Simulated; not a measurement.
**CdS (F-43m): Cd_i (4-fold void), q = +1**

Aim: the structure, spin and electronic states of Cd_i (4-fold void) in CdS (F-43m) with charge +1. The model is a cell of 54 host atoms with 1 Cd put in.

Method: plane-wave PAW DFT, r2SCAN; relaxation and single points of a defect supercell at fixed charge in a uniform background.

**1. The structure**

The cell holds 55 atoms: 28 Cd and 27 S. Its edges and angles: a = 12.471 Å, b = 12.471 Å, c = 12.471 Å, α = 60.0°, β = 60.0°, γ = 60.0°. It derives from CdS (space group F-43m). Nearest the centre at fractional (0.083, 0.750, 0.750): Cd55 at 0.00 Å, Cd17 at 2.55 Å, Cd13 at 2.55 Å, Cd5 at 2.55 Å, Cd35 at 2.55 Å, S52 at 2.94 Å, S48 at 2.94 Å, S54 at 2.94 Å. The cell carries charge +1.

Screening for the image-charge correction: ε∞ = 6.49, ε0 = 10.34, computed on the host (DFPT, PBEsol, on the r2SCAN cell), and a cell off the functional's own equilibrium shifts the ionic part.

The cell's shortest repeat is 12.5 Å.

Spin is on, and the cell's moment is fixed at 1 μB.

**2. Relaxation, r2SCAN**

Random displacements of about 0.05 Å break the site symmetry at the start, so that the relaxation can reach a distorted minimum if there is one. Forces are taken at one point at (¼, ¼, ¼). The cell holds 1 electron fewer than the neutral one, with a uniform background that keeps it neutral on the whole. The electron count is odd, so at least one spin is unpaired; this run locks the moment at 1 μB.

The input, qp1_M1.relax/input.yaml:

```yaml
crystal:
  lattice:
    - [0.0, 8.81802939, 8.81802939]
    - [8.81802939, 0.0, 8.81802939]
    - [8.81802939, 8.81802939, 0.0]
  atoms:
    - { symbol: Cd, position: [0.0, 0.0, 0.0] }
    - { symbol: S, position: [0.25, 0.25, 0.25] }
    - { symbol: Cd, position: [0.0, 0.0, 0.33333333] }
    - { symbol: S, position: [0.25, 0.25, 0.58333333] }
    - { symbol: Cd, position: [0.0, 0.0, 0.66666667] }
    - { symbol: S, position: [0.25, 0.25, 0.91666667] }
    - { symbol: Cd, position: [0.0, 0.33333333, 0.0] }
    - { symbol: S, position: [0.25, 0.58333333, 0.25] }
    - { symbol: Cd, position: [0.0, 0.33333333, 0.33333333] }
    - { symbol: S, position: [0.25, 0.58333333, 0.58333333] }
    - { symbol: Cd, position: [0.0, 0.33333333, 0.66666667] }
    - { symbol: S, position: [0.25, 0.58333333, 0.91666667] }
    - { symbol: Cd, position: [0.0, 0.66666667, 0.0] }
    - { symbol: S, position: [0.25, 0.91666667, 0.25] }
    - { symbol: Cd, position: [0.0, 0.66666667, 0.33333333] }
    - { symbol: S, position: [0.25, 0.91666667, 0.58333333] }
    - { symbol: Cd, position: [0.0, 0.66666667, 0.66666667] }
    - { symbol: S, position: [0.25, 0.91666667, 0.91666667] }
    - { symbol: Cd, position: [0.33333333, 0.0, 0.0] }
    - { symbol: S, position: [0.58333333, 0.25, 0.25] }
    - { symbol: Cd, position: [0.33333333, 0.0, 0.33333333] }
    - { symbol: S, position: [0.58333333, 0.25, 0.58333333] }
    - { symbol: Cd, position: [0.33333333, 0.0, 0.66666667] }
    - { symbol: S, position: [0.58333333, 0.25, 0.91666667] }
    - { symbol: Cd, position: [0.33333333, 0.33333333, 0.0] }
    - { symbol: S, position: [0.58333333, 0.58333333, 0.25] }
    - { symbol: Cd, position: [0.33333333, 0.33333333, 0.33333333] }
    - { symbol: S, position: [0.58333333, 0.58333333, 0.58333333] }
    - { symbol: Cd, position: [0.33333333, 0.33333333, 0.66666667] }
    - { symbol: S, position: [0.58333333, 0.58333333, 0.91666667] }
    - { symbol: Cd, position: [0.33333333, 0.66666667, 0.0] }
    - { symbol: S, position: [0.58333333, 0.91666667, 0.25] }
    - { symbol: Cd, position: [0.33333333, 0.66666667, 0.33333333] }
    - { symbol: S, position: [0.58333333, 0.91666667, 0.58333333] }
    - { symbol: Cd, position: [0.33333333, 0.66666667, 0.66666667] }
    - { symbol: S, position: [0.58333333, 0.91666667, 0.91666667] }
    - { symbol: Cd, position: [0.66666667, 0.0, 0.0] }
    - { symbol: S, position: [0.91666667, 0.25, 0.25] }
    - { symbol: Cd, position: [0.66666667, 0.0, 0.33333333] }
    - { symbol: S, position: [0.91666667, 0.25, 0.58333333] }
    - { symbol: Cd, position: [0.66666667, 0.0, 0.66666667] }
    - { symbol: S, position: [0.91666667, 0.25, 0.91666667] }
    - { symbol: Cd, position: [0.66666667, 0.33333333, 0.0] }
    - { symbol: S, position: [0.91666667, 0.58333333, 0.25] }
    - { symbol: Cd, position: [0.66666667, 0.33333333, 0.33333333] }
    - { symbol: S, position: [0.91666667, 0.58333333, 0.58333333] }
    - { symbol: Cd, position: [0.66666667, 0.33333333, 0.66666667] }
    - { symbol: S, position: [0.91666667, 0.58333333, 0.91666667] }
    - { symbol: Cd, position: [0.66666667, 0.66666667, 0.0] }
    - { symbol: S, position: [0.91666667, 0.91666667, 0.25] }
    - { symbol: Cd, position: [0.66666667, 0.66666667, 0.33333333] }
    - { symbol: S, position: [0.91666667, 0.91666667, 0.58333333] }
    - { symbol: Cd, position: [0.66666667, 0.66666667, 0.66666667] }
    - { symbol: S, position: [0.91666667, 0.91666667, 0.91666667] }
    - { symbol: Cd, position: [0.083333, 0.75, 0.75] }
  host:
    repeats: [3, 3, 3]
    atoms:
      - { symbol: Cd, position: [0.0, 0.0, 0.0] }
      - { symbol: S, position: [0.75, 0.75, 0.75] }
total_charge: 1
basis:
  ecutwfc: 500
  xc_grid: 2
hamiltonian:
  xc: r2scan
  pseudopotentials: { kind: paw, paw: { folder: soft_1 } }
kpoints:
  mp_grid: { grid: [1, 1, 1], shift: [0.25, 0.25, 0.25] }
magnetization:
  spin_polarized: true
  initial_magnetization: 1
  spin_locking: { lock_magnetization: hard }
scf:
  occupations: { method: fixed }
  max_iter: 80
output:
  forces: true
  charged_corrections:
    epsilon: 6.49
    static_epsilon: 10.34
    defect_position: [0.083333, 0.75, 0.75]
relax:
  f_tol: 0.02
  max_steps: 80
  random_displacement: { amplitude: 0.05, seed: 8018 }
checkpoint:
  write: "../qp1_M1.relax.run"
  compress: false
  write_wavefunctions: true
  write_every: 100000
```

The run is started by

```
> dft run input.yaml --threads 6 --pin off --max-ram 37683MiB --backend cuda --events-out ev --progress --plain --runs-dir out
```

Numbers of over 12 decimals in the logs are rounded to 6 here.

The log of the run:

```text
[... repeated set-up lines and file paths are left out, and long positions are rounded to six places ...]
Warning: This run holds its total moment fixed (magnetization.spin_locking.lock_magnetization: hard) and mixes its density by anderson or broyden (scf.mixing.algorithm, typed or taken by auto). [...]
Engine: dft, x86_64-unknown-linux-gnu
Pseudopotentials: kind: paw
Pseudopotential: Cd, paw, valence charge 20, recommended cutoff 500 eV (meta_gga), soft_1/Cd.paw
Pseudopotential: S, paw, valence charge 6, recommended cutoff 500 eV (meta_gga), soft_1/S.paw
Functional definition: r2SCAN
  parameter k0 = 0.174
  parameter k1 = 0.065
  parameter a1 = 4.9479
  exchange = r2scan_x(k0 = k0, k1 = k1, a1 = a1)
  correlation = r2scan_c
device memory: the entry about to start is reckoned to put 9.9 GiB on a device that reports 78.6 GiB free
GPU FFT provider: cuFFT
GPU libraries: cuBLAS 13.8.2, cuFFT 12.4.0, cuSOLVER 12.3.4
Crystal: 55 atoms, lattice volume = 1371.338 Å³
Basis set: ecut = 500 eV, 34717 PW (Γ), exchange–correlation on 192×192×192 points (8 copies of the dense FFT grid, shifted against one another)
Bands: 434, of which v1, the nominal top of the filled ones, is band 361 counted from 1 (360 counted from 0)
Symmetry: 1 space group operations
k-points: 1
Non-local potential: Cd, projectors of the file, l = 0: 3, l = 1: 2, l = 2: 2, l = 3: 1
Non-local potential: S, projectors of the file, l = 0: 2, l = 1: 2, l = 2: 1
PAW form: soft (Blöchl's): semilocal exchange-correlation on the pseudo side does not see the compensation charge
PAW frozen core: Cd, regenerated for the run's functional (the file was generated under x = pbe(κ = 0.804, μ = 0.219515), c = pbe(β = 0.066725))
PAW frozen core: S, regenerated for the run's functional (the file was generated under x = pbe(κ = 0.804, μ = 0.219515), c = pbe(β = 0.066725))
PAW one-centre angular grid: Cd, 590 points (default); XC on 160 Gauss nodes
PAW one-centre angular grid: S, 302 points (default); XC on 160 Gauss nodes
Initial density: superposition of atomic densities (chi_scale 0.1, normalization cell, long waves kept (reshape's long-wave potential 0.16 eV rms))
Starting moments: Σ|m| = 1 μB on 55 of 55 sites
Initial wavefunctions: pseudopotential atomic-orbital guess
GPU buffer pool allocated for 884736 grid points (all kernels)
GPU transforms: local potential: pruned to the plane-wave sphere, on 90×90×90; band sums: pruned to the plane-wave sphere, on 96×96×96
Functional: x = r2scan, c = r2scan; τ floored in thin density (d = 2e-4 eV/Å³)
iter 1 solved again at ethr=1.90e-3 eV; its pass at ethr=3.10e-3 eV (dr2=1.37e1 eV) is discarded
SCF iter   1: F=—  HF=-256014.400948 eV  |F-HF|=—  |Δ(HF+E_count)|=         —  Δρ=1.78e-2 (↑1.69e-2 ↓1.78e-2)  dr2=1.37e1  dr2_τ=1.05e-1  dr2_m=2.37e-2  M=1.000 μB ∫|m|=1.019 μB  β_m=1.20  ethr=1.90e-3  ⟨swp⟩=1.0  Hψ=3468  notcnv=0  defer=128
preconditioner: auto → Resta (q_TF=auto, 2.451 Å⁻¹)  ε∞=4.2  [insulator: Δε(μ)=1.213 eV  Ē_g=12.474 eV  n_scr=330 (ndim 8)  ℏωp=22.4 eV  f_vac=0.081  ε∞_Penn≈4.2]
spin=Collinear: Resta preconditioning applied to the charge; magnetization (m = ρ↑ − ρ↓) channel mixes plain (no charge-response kernel on spin).
SCF iter   2: F=—  HF=-256013.315592 eV  |F-HF|=—  |Δ(HF+E_count)|=    1.09e0  Δρ=1.14e-2 (↑1.14e-2 ↓1.13e-2)  dr2=6.02e0  dr2_τ=1.00e-1  dr2_m=8.92e-4  M=1.000 μB ∫|m|=1.096 μB  β_m=1.20  ethr=1.90e-3  ⟨swp⟩=3.0  Hψ=1241  notcnv=0  defer=142  κ⁻¹=1.0e0(r=1)
SCF iter   3: F=—  HF=-256013.492113 eV  |F-HF|=—  |Δ(HF+E_count)|=   1.77e-1  Δρ=4.66e-3 (↑4.66e-3 ↓4.63e-3)  dr2=1.01e0  dr2_τ=7.11e-3  dr2_m=2.10e-3  M=1.000 μB ∫|m|=1.133 μB  β_m=1.20  ethr=8.35e-4  ⟨swp⟩=2.5  Hψ=1292  notcnv=0  defer=143  κ⁻¹=5.8e-2(r=2)
SCF iter   4: F=—  HF=-256013.609016 eV  |F-HF|=—  |Δ(HF+E_count)|=   1.17e-1  Δρ=2.43e-3 (↑2.39e-3 ↓2.43e-3)  dr2=2.62e-1  dr2_τ=1.64e-3  dr2_m=7.33e-4  M=1.000 μB ∫|m|=1.105 μB  β_m=1.20  ethr=1.40e-4  ⟨swp⟩=2.0  Hψ=920  notcnv=0  defer=143  κ⁻¹=2.1e-2(r=3)
SCF iter   5: F=—  HF=-256013.651844 eV  |F-HF|=—  |Δ(HF+E_count)|=   4.28e-2  Δρ=8.24e-4 (↑7.87e-4 ↓8.24e-4)  dr2=3.30e-2  dr2_τ=2.47e-4  dr2_m=4.07e-4  M=1.000 μB ∫|m|=1.098 μB  β_m=1.20  ethr=3.64e-5  ⟨swp⟩=2.0  Hψ=1184  notcnv=0  defer=143  κ⁻¹=2.2e-3(r=4)
SCF iter   6: F=—  HF=-256013.666351 eV  |F-HF|=—  |Δ(HF+E_count)|=   1.45e-2  Δρ=5.07e-4 (↑5.07e-4 ↓4.99e-4)  dr2=1.12e-2  dr2_τ=1.05e-4  dr2_m=1.58e-4  M=1.000 μB ∫|m|=1.107 μB  β_m=1.20  ethr=4.57e-6  ⟨swp⟩=2.0  Hψ=1071  notcnv=0  defer=143  κ⁻¹=1.0e-3(r=5)
SCF iter   7: F=—  HF=-256013.677933 eV  |F-HF|=—  |Δ(HF+E_count)|=   1.16e-2  Δρ=2.20e-4 (↑2.12e-4 ↓2.20e-4)  dr2=1.71e-3  dr2_τ=3.07e-5  dr2_m=1.27e-5  M=1.000 μB ∫|m|=1.110 μB  β_m=1.20  ethr=1.55e-6  ⟨swp⟩=2.0  Hψ=1071  notcnv=0  defer=143  κ⁻¹=5.7e-5(r=6)
SCF iter   8: F=—  HF=-256013.670356 eV  |F-HF|=—  |Δ(HF+E_count)|=   7.58e-3  Δρ=1.01e-4 (↑1.01e-4 ↓9.03e-5)  dr2=4.72e-4  dr2_τ=4.03e-6  dr2_m=3.94e-6  M=1.000 μB ∫|m|=1.104 μB  β_m=1.20  ethr=2.37e-7  ⟨swp⟩=2.0  Hψ=1291  notcnv=0  defer=132  κ⁻¹=2.3e-5(r=7)
SCF iter   9: F=—  HF=-256013.670552 eV  |F-HF|=—  |Δ(HF+E_count)|=   1.96e-4  Δρ=3.27e-5 (↑3.27e-5 ↓3.03e-5)  dr2=4.02e-5  dr2_τ=9.34e-7  dr2_m=1.40e-6  M=1.000 μB ∫|m|=1.105 μB  β_m=1.20  ethr=6.55e-8  ⟨swp⟩=2.0  Hψ=1207  notcnv=0  defer=140  κ⁻¹=7.5e-6(r=8)
SCF iter  10: F=—  HF=-256013.670576 eV  |F-HF|=—  |Δ(HF+E_count)|=   2.47e-5  Δρ=2.20e-5 (↑2.20e-5 ↓2.20e-5)  dr2=1.25e-5  dr2_τ=4.25e-7  dr2_m=4.52e-8  M=1.000 μB ∫|m|=1.106 μB  β_m=1.20  ethr=1.39e-9  ⟨swp⟩=4.0  Hψ=2703  notcnv=0  κ⁻¹=1.2e-6(r=8)
SCF iter  11: F=—  HF=-256013.670589 eV  |F-HF|=—  |Δ(HF+E_count)|=   1.29e-5  Δρ=1.09e-5 (↑1.07e-5 ↓1.09e-5)  dr2=2.58e-6  dr2_τ=9.47e-8  dr2_m=8.71e-8  M=1.000 μB ∫|m|=1.106 μB  β_m=1.20  ethr=1.39e-9  ⟨swp⟩=3.5  Hψ=2207  notcnv=0  κ⁻¹=3.6e-6(r=8)
SCF iter  12: F=-256013.670593 eV  HF=-256013.670593 eV  |F-HF|=1.36e-7  |Δ(HF+E_count)|=   3.56e-6  Δρ=3.32e-6 (↑3.05e-6 ↓3.32e-6)  dr2=4.54e-7  dr2_τ=3.28e-9  dr2_m=9.13e-9  M=1.000 μB ∫|m|=1.106 μB  ethr=3.58e-10  ⟨swp⟩=3.0  Hψ=2094  notcnv=0
SCF 1 converged in 12 iterations: F = -256013.670593 eV  dr2 = 4.54e-7
  greatest PAW one-centre occupation: 1.002 electrons in one spin orbital (limit 2), on the Cd atom at site 54 (counted from 0), in its partial waves of l = 0
relax step   1: F+E_penalty+E_count = -256013.67059255 eV  Δ(F+E_penalty+E_count) = +0.000e0 eV  max|allowed force component| = 1.992e0 eV/Å  Δτ_max = 0.0000 Å  (12 SCF iters, dr2 threshold 1.00e-5 eV, accepted)
[... the SCF cycles and remarks between the steps are left out from here to the last step ...]
[...]
relax step   6: F+E_penalty+E_count = -256015.48017917 eV  Δ(F+E_penalty+E_count) = -5.888e-8 eV  max|allowed force component| = 4.747e-2 eV/Å  Δτ_max = 0.0000 Å  (9 SCF iters, accepted)
relax step   7: F+E_penalty+E_count = -256015.48029923 eV  Δ(F+E_penalty+E_count) = -1.201e-4 eV  max|allowed force component| = 4.804e-2 eV/Å  Δτ_max = 0.0392 Å  (9 SCF iters, accepted)
relax step   8: F+E_penalty+E_count = -256015.48189056 eV  Δ(F+E_penalty+E_count) = -1.591e-3 eV  max|allowed force component| = 1.168e-2 eV/Å  Δτ_max = 0.0235 Å  (7 SCF iters, dr2 threshold 2.31e-6 eV, accepted)
iter 1 solved again at ethr=1.41e-10 eV; its pass at ethr=3.10e-3 eV (dr2=1.02e-6 eV) is discarded
SCF iter   1: F=—  HF=-256015.481890 eV  |F-HF|=—  |Δ(HF+E_count)|=         —  Δρ=6.92e-6 (↑6.79e-6 ↓6.92e-6)  dr2=1.02e-6  dr2_τ=2.18e-8  dr2_m=4.87e-9  M=1.000 μB ∫|m|=1.082 μB  β_m=1.20  ethr=1.41e-10  ⟨swp⟩=1.0  Hψ=2266  notcnv=0  defer=131
SCF iter   2: F=—  HF=-256015.481890 eV  |F-HF|=—  |Δ(HF+E_count)|=   3.82e-7  Δρ=5.03e-6 (↑5.03e-6 ↓5.01e-6)  dr2=6.23e-7  dr2_τ=1.05e-8  dr2_m=1.77e-10  M=1.000 μB ∫|m|=1.082 μB  β_m=1.20  ethr=1.41e-10  ⟨swp⟩=1.0  Hψ=737  notcnv=0  defer=131  κ⁻¹=1.0e0(r=1)
SCF iter   3: F=—  HF=-256015.481891 eV  |F-HF|=—  |Δ(HF+E_count)|=   4.69e-7  Δρ=9.11e-7 (↑8.84e-7 ↓9.11e-7)  dr2=5.55e-8  dr2_τ=6.66e-10  dr2_m=2.20e-9  M=1.000 μB ∫|m|=1.082 μB  β_m=1.20  ethr=1.39e-11  ⟨swp⟩=2.0  Hψ=2753  notcnv=0  κ⁻¹=2.1e-2(r=2)
SCF iter   4: F=-256015.481891 eV  HF=-256015.481891 eV  |F-HF|=1.47e-8  |Δ(HF+E_count)|=   1.45e-8  Δρ=8.32e-7 (↑8.32e-7 ↓8.31e-7)  dr2=2.92e-8  dr2_τ=2.87e-10  dr2_m=5.16e-11  M=1.000 μB ∫|m|=1.082 μB  ethr=7.69e-12  ⟨swp⟩=2.0  Hψ=1597  notcnv=0
SCF 9 converged in 4 iterations: F = -256015.481891 eV  dr2 = 2.92e-8
relax step   9: F+E_penalty+E_count = -256015.48189054 eV  Δ(F+E_penalty+E_count) = +2.066e-8 eV  max|allowed force component| = 1.146e-2 eV/Å  Δτ_max = 0.0000 Å  (4 SCF iters, accepted)
NSCF: frozen V_eff on 1 k-points
the band table was solved once a step of the walk had ended and its energy, with any forces and stress, was formed, with the checks that follow a solve (4470 applications of the Hamiltonian). They found nothing against the state; [...]
iter 1 solved again at ethr=4.05e-12 eV; its pass at ethr=3.10e-3 eV (dr2=2.92e-8 eV) is discarded
SCF iter   1: F=—  HF=-256015.481891 eV  |F-HF|=—  |Δ(HF+E_count)|=         —  Δρ=8.33e-7 (↑8.33e-7 ↓8.32e-7)  dr2=2.91e-8  dr2_τ=2.87e-10  dr2_m=5.05e-11  M=1.000 μB ∫|m|=1.082 μB  β_m=1.20  ethr=4.05e-12  ⟨swp⟩=2.0  Hψ=3135  notcnv=0
SCF iter   2: F=-256015.481891 eV  HF=-256015.481891 eV  |F-HF|=9.26e-9  |Δ(HF+E_count)|=   7.86e-9  Δρ=6.23e-7 (↑6.22e-7 ↓6.23e-7)  dr2=1.87e-8  dr2_τ=1.52e-10  dr2_m=2.35e-12  M=1.000 μB ∫|m|=1.082 μB  ethr=4.03e-12  ⟨swp⟩=2.0  Hψ=1595  notcnv=0
SCF 10 converged in 2 iterations: F = -256015.481891 eV  dr2 = 1.87e-8
NSCF: frozen V_eff on 1 k-points
the band table was solved once a step of the walk had ended and its energy, with any forces and stress, was formed, with the checks that follow a solve (3356 applications of the Hamiltonian). They found nothing against the state; [...]
SCF converged after 2 iterations
Stability not checked: this state was not tested for a lower state beside it, because the mixer in use, unlike msr1, does not test its closes by its own steps (another_mixer; see scf.mixing.algorithm and scf.lower_state_search)
Magnetization: 1.0000 μB (361.0000 up, 360.0000 down)
Absolute magnetization: 1.0965 μB (∫|ρ↑−ρ↓|, with the PAW one-centre terms)
Spin contamination: 0.0009 ħ² per cell (⟨S²⟩ above its minimum at these occupations)
Per-site moments (μB) at R_I (Å): [(0.00528582, 1.046939), (0.00706321, 1.039426), (0.00606686, 1.044665), [... 52 left out ...]
Free energy (F): -256015.481891 eV
Harris-Foulkes:  -256015.481891 eV  (|F-HF|=9.26e-9)
Internal energy: -256015.481891 eV  (E = F + TS)
E sigma→0 (E₀):  -256015.481891 eV
Fermi energy:    8.205823 (↑ 8.205823, ↓ 6.577932) eV
--- Per-component energies (eV) ---
  E_band       = -14957.894295
  E_kinetic    = 15175.203203
  E_local      = -113849.025707  (includes V_loc(G=0)·N_el)
  E_nonlocal   = 4329.054178
  E_hartree    = 51905.630246
  E_xc         = -6418.315638
  E_vxc        = -8455.983159  (∫ρ·V_xc dr)
  E_paw        = -132072.357313  (= ΣΔE_a)
  E_vpaw       = -16497.187061  (= ΣTr[D̂ρ^β])
  E_aug_tail   = 0.000396  (compensation charges beyond the density's cutoff)
  E_vtau       = 528.784440  (kinetic-family band-sum trace: ∫τ·v_τ [+ j·A + Jᵃ·Aᵃ] dr)
  E_ewald      = -75066.894141
  E_core_change = -18.777114  (= ΣΔE_core)
  E_smearing   = -0.000000  (= −TS)
  E_closure    = 0.000000  (closes the sum)
  E_deformation_potential = 12.776933  (in the stress; not in F)
  Σ components = -256015.481891   (vs F -256015.481891, Δ=0.00e0)
--- Forces (eV/Å), atoms counted from 1 ---
  atom   1  Cd    -0.00096773     0.00327063     0.00312993
  atom   2  S     -0.00039195     0.00152576     0.00162512
  [... 2 atoms left out ...]
  atom   5  Cd    -0.00331600    -0.00666596     0.00231272
  [... 4 atoms left out ...]
  atom  10  S      0.00527058     0.00103714     0.00161732
  [... 1 atom left out ...]
  atom  12  S     -0.00367974    -0.00343798     0.00634396
  atom  13  Cd    -0.00257814     0.00331020    -0.00360947
  [... 3 atoms left out ...]
  atom  17  Cd     0.00216188    -0.00074249    -0.00079581
  [... 17 atoms left out ...]
  atom  35  Cd     0.00164846     0.00098646     0.00062498
  [... 12 atoms left out ...]
  atom  48  S     -0.00313293    -0.00095175    -0.00006966
  [... 3 atoms left out ...]
  atom  52  S     -0.00089893     0.00361986    -0.00020185
  [... 1 atom left out ...]
  atom  54  S      0.01153939     0.00277422    -0.00011739
  atom  55  Cd    -0.01082995    -0.00015008     0.00133253
  max |Σ_I F_I| component: 4.75e-3 eV/Å
--- Charged-cell corrections in eV (Makov–Payne, q = +1.000 e, ε = 10.340) ---
  F (periodic)     = -256015.481891  (uncorrected; the corrections below are reported, never added to it)
  E_corr1          = +0.181020  (monopole, q²α_M/2εL)
  F Makov-Payne    = -256015.300871  (F + E_corr1; no measured alignment; for a localised charge, not one spread in a band: unchecked)
  no potential alignment in this run, which stands beside a crystal: run the host's input off dft write-host-input, and read the two finished runs by dft place-levels (neither reads a slab, a wire or a sheet, whose cell leaves a vacuum)
--- Band table (eV) ---
  k-point 0 ↑: bands = ["-98.3252", "-97.8536", "-97.8517", "-97.8479", [... 426 left out ...] "14.2502", "14.3281", "14.3311", "14.3313"]
  k-point 0 ↓: bands = ["-98.3160", "-97.8535", "-97.8517", "-97.8478", [... 426 left out ...] "14.2743", "14.3479", "14.3484", "14.3501"]
--- Relaxed structure (9 steps of the walk, 8 accepted, 0 SCFs on fresh bases) ---
  F+E_penalty+E_count = -256015.48189054 eV   max|allowed force component| = 1.146e-2 eV/Å
  atoms:
    - { symbol: Cd, position: [0.000931, -0.000732, -0.001071] }
    - { symbol: S, position: [0.251647, 0.249438, 0.249149] }
    [... 2 atoms left out ...]
    - { symbol: Cd, position: [-0.010335, 0.029505, 0.655183] }
    [... 4 atoms left out ...]
    - { symbol: S, position: [0.247916, 0.585834, 0.585423] }
    [... 1 atom left out ...]
    - { symbol: S, position: [0.246957, 0.585874, 0.913509] }
    - { symbol: Cd, position: [-0.010547, 0.655464, 0.029477] }
    [... 3 atoms left out ...]
    - { symbol: Cd, position: [-0.008851, 0.657221, 0.656608] }
    [... 17 atoms left out ...]
    - { symbol: Cd, position: [0.362300, 0.655996, 0.655632] }
    [... 12 atoms left out ...]
    - { symbol: S, position: [0.919654, 0.585998, 0.913910] }
    [... 3 atoms left out ...]
    - { symbol: S, position: [0.919561, 0.914350, 0.585544] }
    [... 1 atom left out ...]
    - { symbol: S, position: [0.919899, 0.913231, 0.912946] }
    - { symbol: Cd, position: [0.083253, 0.750728, 0.750754] }
```

The job ended after 23 s (1 × NVIDIA H100 80GB HBM3 with 6 threads of AMD EPYC 7R13 (Zen 3), shared host; peak memory 3.4 GiB).

The steps of the relaxation:

| step | energy less that of the first step (eV) | largest force component (eV/Å) |
| --- | --- | --- |
| 1 | 0.0000 | 1.9916 |
| 2 | -1.5771 | 0.3530 |
| 3 | -1.7990 | 0.1443 |
| 4 | -1.8096 | 0.0475 |
| 5 | -1.8096 | 0.0492 |
| 6 | -1.8096 | 0.0475 |
| 7 | -1.8097 | 0.0480 |
| 8 | -1.8113 | 0.0117 |
| 9 | -1.8113 | 0.0115 |

Relaxation step 5 was tried and not accepted.

The atoms that moved most (Å, from the sites as typed, ahead of the random displacement, the mean shift of all atoms taken out):

| atom | dx | dy | dz | length |
| --- | --- | --- | --- | --- |
| Cd13 | 0.168 | 0.171 | -0.191 | 0.306 |
| Cd5 | 0.165 | -0.189 | 0.170 | 0.303 |
| Cd35 | -0.185 | 0.162 | 0.162 | 0.294 |
| Cd17 | -0.166 | -0.163 | -0.161 | 0.283 |
| S44 | 0.105 | 0.105 | -0.088 | 0.173 |
| S40 | 0.104 | -0.086 | 0.103 | 0.170 |
| S28 | -0.083 | 0.100 | 0.099 | 0.163 |
| S46 | -0.086 | -0.088 | -0.088 | 0.151 |

The largest force component ends at 0.0115 eV/Å, within the tolerance of 0.02 eV/Å. The energy fell by 1.81 eV, counted from the randomly displaced start.

Neighbours of Cd55 at the end:

| atom | distance (Å) |
| --- | --- |
| Cd13 | 2.838 |
| Cd5 | 2.839 |
| Cd35 | 2.842 |
| Cd17 | 2.849 |
| S54 | 2.863 |
| S12 | 2.879 |
| S16 | 2.882 |
| S48 | 2.895 |
| S52 | 2.900 |
| S10 | 2.912 |

(Continued in part 2 of 2.)

[Logs are printed without paths, hosts, clocks, repeated set-up lines and the standing remarks that a program may print on its own settings, such as how far it seeks lower states.]

[Hosts, paths, dates, database ids (printed as entryN), source tags and the programs' standing remarks are cut or masked in the printed files.]

[A defect's name tells the site on which it was built; relaxed atoms can leave that site.]

[For some hosts the program warned that the k-mesh of the response run may be too coarse for force constants and the static dielectric constant; such warnings are not shown here.]
